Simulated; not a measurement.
**YOF (P4/nmm): the host for defect calculations**

Aim: the runs on the perfect crystal YOF (P4/nmm) that a defect calculation needs first.

Program: an electronic-structure code. Level of theory: plane-wave PAW DFT, LDA; relaxation of the host's cell and atoms, in the first sound run; inputs show where later runs differ. Results are calculated unless marked as measured.

This is a report of a sequence of runs, with most program output left out.

## 1. The starting structure

The structure is tetragonal, space group P4/nmm (No. 129). Conventional cell: a = 3.832 Å, b = 3.832 Å, c = 5.447 Å, α = 90.00°, β = 90.00°, γ = 90.00°. Nearest to Y lie 4 O at 2.24 Å and 4 F at 2.48 Å. Nearest to O lie 4 Y at 2.24 Å. Nearest to F lie 4 Y at 2.48 Å. Farther neighbours and most contacts between anions are not listed.

## 2. Host cell relaxation

Cell and atoms are relaxed together, until forces and stress fall under their thresholds.

cell/input.yaml reads:

```yaml
crystal:
  lattice:
    - [3.832269, 0.0, 0.0]
    - [0.0, 3.832269, 0.0]
    - [0.0, 0.0, 5.4466588]
  atoms:
    - { symbol: "Y", position: [0.5, 0.0, 0.71147552] }
    - { symbol: "Y", position: [0.0, 0.5, 0.28852448] }
    - { symbol: O, position: [0.0, 0.0, 0.5] }
    - { symbol: O, position: [0.5, 0.5, 0.5] }
    - { symbol: F, position: [0.5, 0.5, 0.0] }
    - { symbol: F, position: [0.0, 0.0, 0.0] }
basis:
  ecutwfc: 420
  xc_grid: 2
hamiltonian:
  xc: lda
kpoints:
  mp_grid: { grid: [7, 7, 5] }
scf:
  occupations: { method: fixed }
  max_iter: 100
relax:
  f_tol: 0.005
  max_steps: 60
  cell: {}
output:
  forces: true
  stress: true
checkpoint:
  write: "../cell.run"
  compress: false
  write_wavefunctions: false
  write_every: 100000
```

Run with:

```
$ dft run input.yaml --threads 4 --pin off --max-ram 7536MiB --backend cpu --events-out ev --progress --plain --runs-dir out
```

Elapsed: 12 s, on 4 threads of Intel Xeon Platinum 8488C (Sapphire Rapids), shared host; peak memory 0.55 GiB.

Step by step:

```
step  energy less that of the first step (eV)  largest force component (eV/Å)  pressure (GPa)  volume (Å³)
   1                                   0.0000                          0.1842           -6.83        79.99
   2                                  -0.0921                          0.0476            3.04        74.84
   3                                  -0.0977                          0.0274           -0.17        76.43
   4                                  -0.0984                          0.0002           -0.03        76.33
   5                                  -0.0984                          0.0015            0.00        76.32
   6                                  -0.0838                          0.0013           -0.36        76.32
   7                                  -0.0849                          0.0002           -0.01        76.14
  8*                                  -0.0839                          0.0001           -0.02        76.14
```

Relaxation steps marked * repeat the geometry before them on a plane-wave basis chosen anew for their cell, so energy and pressure can jump there. The log counts 2 steps on a newly chosen plane-wave basis, not all of them marked here; energy and pressure can jump at such steps.

Forces are held to the 16 operations that the run works with; a distortion that breaks them can't arise in this run.

```
conventional cell, symmetrised  before  after  change
                         a (Å)   3.832  3.771  -1.6 %
                         b (Å)   3.832  3.771  -1.6 %
                         c (Å)   5.447  5.355  -1.7 %
              volume (Å³/atom)   13.33  12.69  -4.8 %
```

Final coordinates:

```xyz
6
Lattice="3.7707 0.0000 0.0000 0.0000 3.7707 0.0000 0.0000 0.0000 5.3553" Properties=species:S:1:pos:R:3 pbc="T T T"
Y     1.8854    0.0000    3.8192
Y     0.0000    1.8854    1.5361
O     0.0000    0.0000    2.6777
O     1.8854    1.8854    2.6777
F     1.8854    1.8854    0.0000
F     0.0000    0.0000    0.0000
```

This step gave:

| Property | Result |
| --- | --- |
| pressure | -0.01735 GPa |

The relaxation ends with a largest force component of 7.6e-5 eV/Å and a pressure of -0.02 GPa.

## 3. Dielectric tensors of the host

The response to a uniform electric field gives the electronic dielectric tensor.

This step: plane-wave PAW DFPT, PBEsol; dielectric tensors, Born charges and zone-centre modes of the host.

eps/input.yaml reads:

```yaml
crystal:
  lattice:
    - [3.7707265118, 0.0, 0.0]
    - [0.0, 3.7707265118, 0.0]
    - [0.0, 0.0, 5.3553277103]
  atoms:
    - { symbol: "Y", position: [0.5, 0.0, 0.7131673423] }
    - { symbol: "Y", position: [0.0, 0.5, 0.2868326577] }
    - { symbol: O, position: [0.0, 0.0, 0.5] }
    - { symbol: O, position: [0.5, 0.5, 0.5] }
    - { symbol: F, position: [0.5, 0.5, 0.0] }
    - { symbol: F, position: [0.0, 0.0, 0.0] }
basis:
  ecutwfc: 420
hamiltonian:
  xc: pbesol
kpoints:
  mp_grid: { grid: [6, 6, 5] }
scf:
  occupations: { method: fixed }
  max_iter: 100
phonons:
  method: dfpt
  dielectric: true
  rigid_motions: translations
```

The job ended after 29 s (4 threads; peak memory 1 GiB; 1.7 min of CPU time).

Electronic dielectric tensor:

```
3.64 0.00 0.00
0.00 3.64 0.00
0.00 0.00 3.16
```

Static dielectric tensor:

```
14.50  0.00  0.00
 0.00 14.50  0.00
 0.00  0.00  9.05
```

The principal values of the electronic dielectric tensor are 3.16, 3.64 and 3.64. The principal values of the static dielectric tensor are 9.05, 14.50 and 14.50.

## 4. Primitive cell on a dense mesh

A dense mesh gives the host's converged energy, against which the supercell's sampling is tested.

This step: plane-wave PAW DFT, LDA; single point of the host's primitive cell on a dense mesh.

dense/input.yaml reads:

```yaml
crystal:
  lattice:
    - [3.7707265118, 0.0, 0.0]
    - [0.0, 3.7707265118, 0.0]
    - [0.0, 0.0, 5.3553277103]
  atoms:
    - { symbol: "Y", position: [0.5, 0.0, 0.7131673423] }
    - { symbol: "Y", position: [0.0, 0.5, 0.2868326577] }
    - { symbol: O, position: [0.0, 0.0, 0.5] }
    - { symbol: O, position: [0.5, 0.5, 0.5] }
    - { symbol: F, position: [0.5, 0.5, 0.0] }
    - { symbol: F, position: [0.0, 0.0, 0.0] }
basis:
  ecutwfc: 420
  xc_grid: 2
hamiltonian:
  xc: lda
kpoints:
  mp_grid: { grid: [7, 7, 5] }
scf:
  occupations: { method: fermi_dirac, width: 0.01 }
  max_iter: 80
```

It took 0.7 s on 4 threads; peak memory 0.51 GiB; 2.3 s of CPU time.

## 5. Self-consistent run

This step: plane-wave PAW DFT, LDA; single point of the defect-free supercell, a test of its k-points.

System of this step: YOF (P4/nmm). The structure is tetragonal, space group P4/nmm (No. 129). The conventional cell has a = 3.771 Å, b = 3.771 Å, c = 5.355 Å, α = 90.00°, β = 90.00°, γ = 90.00°. Nearest to Y lie 4 O at 2.20 Å and 4 F at 2.43 Å. Nearest to O lie 4 Y at 2.20 Å. Nearest to F lie 4 Y at 2.43 Å. Farther neighbours and most contacts between anions are not listed.

pristine.sampling/input.yaml reads:

```yaml
crystal:
  lattice:
    - [-3.7707265118, 3.7707265118, 5.3553277103]
    - [3.7707265118, -3.7707265118, 5.3553277103]
    - [3.7707265118, 3.7707265118, -5.3553277103]
  atoms:
    - { symbol: "Y", position: [0.3565836711, 0.1065836711, 0.75] }
    - { symbol: "Y", position: [0.3565836711, 0.6065836711, 0.25] }
    - { symbol: "Y", position: [0.8565836711, 0.1065836711, 0.25] }
    - { symbol: "Y", position: [0.8565836711, 0.6065836711, 0.75] }
    - { symbol: "Y", position: [0.3934163289, 0.1434163289, 0.25] }
    - { symbol: "Y", position: [0.3934163289, 0.6434163289, 0.75] }
    - { symbol: "Y", position: [0.8934163289, 0.1434163289, 0.75] }
    - { symbol: "Y", position: [0.8934163289, 0.6434163289, 0.25] }
    - { symbol: O, position: [0.25, 0.25, 0.0] }
    - { symbol: O, position: [0.25, 0.75, 0.5] }
    - { symbol: O, position: [0.75, 0.25, 0.5] }
    - { symbol: O, position: [0.75, 0.75, 0.0] }
    - { symbol: O, position: [0.0, 0.0, 0.5] }
    - { symbol: O, position: [0.0, 0.5, 0.0] }
    - { symbol: O, position: [0.5, 0.0, 0.0] }
    - { symbol: O, position: [0.5, 0.5, 0.5] }
    - { symbol: F, position: [0.25, 0.25, 0.5] }
    - { symbol: F, position: [0.25, 0.75, 0.0] }
    - { symbol: F, position: [0.75, 0.25, 0.0] }
    - { symbol: F, position: [0.75, 0.75, 0.5] }
    - { symbol: F, position: [0.0, 0.0, 0.0] }
    - { symbol: F, position: [0.0, 0.5, 0.5] }
    - { symbol: F, position: [0.5, 0.0, 0.5] }
    - { symbol: F, position: [0.5, 0.5, 0.0] }
basis:
  ecutwfc: 420
  xc_grid: 2
hamiltonian:
  xc: lda
kpoints:
  mp_grid: { grid: [1, 1, 1] }
scf:
  occupations: { method: fermi_dirac, width: 0.01 }
  max_iter: 80
```

Run time: 0.72 s. Hardware: 4 threads; peak memory 0.53 GiB; 2.1 s of CPU time.

Numbers from this step:

* energy over dense mesh: 0.06322 eV/atom

## 6. Defect free supercell relaxed from its symmetric sites

This cell, the one that will hold the defects, is built from the relaxed host. Its coarser k-points can move the atoms a little, so it is relaxed from the symmetric sites, as the reference for the test of stability.

This step: plane-wave PAW DFT, LDA; relaxation of the defect-free supercell from its symmetric sites.

pristine.symmetric/input.yaml, as its differences from pristine.sampling/input.yaml of step 5:

```diff
@@ -40 +40,12 @@
   max_iter: 80
+output:
+  forces: true
+relax:
+  f_tol: 0.01
+  max_steps: 60
+  escape_saddle: false
+checkpoint:
+  write: "../pristine.symmetric.run"
+  compress: false
+  write_wavefunctions: false
+  write_every: 100000
```

It took 1.9 s on 4 threads; peak memory 0.56 GiB; 5.8 s of CPU time.

Step by step:

```
step  energy less that of the first step (eV)  largest force component (eV/Å)
   1                                   0.0000                          0.1873
   2                                  -0.0032                          0.1116
   3                                  -0.0050                          0.0001
   4                                  -0.0050                          0.0001
```

Forces are held to the 64 operations that the run works with; a distortion that breaks them can't arise in this run.

Final coordinates:

```xyz
24
Lattice="-3.7707 3.7707 5.3553 3.7707 -3.7707 5.3553 3.7707 3.7707 -5.3553" Properties=species:S:1:pos:R:3 pbc="T T T"
Y     1.8854    3.7707   -1.5428
Y     1.8854    0.0000    3.8126
Y    -1.8854    3.7707    3.8126
Y     1.8854    3.7707    3.8126
Y     0.0000    1.8854    1.5428
Y     3.7707    1.8854    1.5428
Y     0.0000    5.6561    1.5428
Y     0.0000    1.8854    6.8981
O     0.0000    0.0000    2.6777
O     3.7707    0.0000    2.6777
O     0.0000    3.7707    2.6777
O     0.0000    0.0000    8.0330
O     1.8854    1.8854   -2.6777
O     1.8854   -1.8854    2.6777
O    -1.8854    1.8854    2.6777
O     1.8854    1.8854    2.6777
F     1.8854    1.8854    0.0000
F     1.8854   -1.8854    5.3553
F    -1.8854    1.8854    5.3553
F     1.8854    1.8854    5.3553
F     0.0000    0.0000    0.0000
F     3.7707    0.0000    0.0000
F     0.0000    3.7707    0.0000
F     0.0000    0.0000    5.3553
```

The relaxation ends 0.2 meV an atom lower, with a largest force component of 1.3e-4 eV/Å.

## 7. Defect free supercell relaxed from displaced atoms

This step: plane-wave PAW DFT, LDA; relaxation of the defect-free supercell from random displacements, a test of the host's stability.

pristine.rattled/input.yaml, as its differences from pristine.symmetric/input.yaml of step 6:

```diff
@@ -44,6 +44,6 @@
   f_tol: 0.01
-  max_steps: 60
-  escape_saddle: false
+  max_steps: 120
+  random_displacement: { amplitude: 0.08, seed: 57 }
 checkpoint:
-  write: "../pristine.symmetric.run"
+  write: "../pristine.rattled.run"
   compress: false
```

Elapsed: 3 s, on 4 threads; peak memory 0.57 GiB.

The steps of the relaxation:

```
step  energy less that of the first step (eV)  largest force component (eV/Å)
   1                                   0.0000                          1.8395
   2                                  -0.5420                          0.7856
   3                                  -0.8224                          0.0155
   4                                  -0.8225                          0.0153
   5                                  -0.8226                          0.0008
```

Final coordinates:

```xyz
24
Lattice="-3.7707 3.7707 5.3553 3.7707 -3.7707 5.3553 3.7707 3.7707 -5.3553" Properties=species:S:1:pos:R:3 pbc="T T T"
Y     1.8940    3.7776   -1.5185
Y     1.8940    0.0070    3.8368
Y    -1.8767    3.7777    3.8368
Y     1.8940    3.7777    3.8368
Y     0.0087    1.8923    1.5670
Y     3.7795    1.8923    1.5670
Y     0.0087    5.6630    1.5670
Y     0.0087    1.8924    6.9224
O     0.0100    0.0067    2.7019
O     3.7781    0.0072    2.7020
O     0.0074    3.7779    2.7019
O     0.0100    0.0067    8.0573
O     1.8938    1.8936   -2.6534
O     1.8942   -1.8797    2.7020
O    -1.8765    1.8910    2.7020
O     1.8938    1.8936    2.7019
F     1.8949    1.8875    0.0242
F     1.8932   -1.8734    5.3796
F    -1.8775    1.8974    5.3796
F     1.8948    1.8875    5.3796
F     0.0038    0.0078    0.0243
F     3.7842    0.0063    0.0243
F     0.0135    3.7770    0.0243
F     0.0037    0.0080    5.3797
```

The relaxation ends 34 meV an atom lower than the displaced start, with a largest force component of 7.6e-4 eV/Å.

## 8. What came out

```yaml
primitive_cell_vectors_lengths: 3.771, 3.771, 5.355 Å
electronic_dielectric_constant: principal values (3.16, 3.64, 3.64)
static_dielectric_constant: principal values (9.05, 14.50, 14.50)
gap_on_the_k_mesh_of_the_response_run_pbesol: 5.20 eV
supercell_relaxed_in_its_symmetry_less_the_displaced_and_relaxed_one: 0.000 eV
energy_an_atom_at_the_zone_centre_alone_less_that_on_the_dense_mesh: 0.063 eV
```

In words: Step 6: From the first step to the last the energy fell by 0.005 eV, and the largest move was 0.007 Å (Y4 and 7 other atoms alike). Step 7: The energy fell by 0.823 eV from the randomly displaced start; against the sites as typed, Y4 ends farthest off, by 0.01 Å, once the mean shift is taken out. The displaced cell ends within 0.01 eV of the symmetric one relaxed in its symmetry, so no lower structure shows in this supercell. The k-mesh can miss the band edges, so this gap is an upper bound at this level. All at zero temperature.

[Logs are printed without paths, hosts, clocks, repeated set-up lines and the standing remarks that a program may print on its own settings, such as how far it seeks lower states.]

[Hosts, paths, dates, database ids (printed as entryN), source tags and the programs' standing remarks are cut or masked in the printed files.]

[Runs of the host that timed out are not shown.]

[For some hosts the program warned that the k-mesh of the response run may be too coarse for force constants and the static dielectric constant; such warnings are not always shown.]
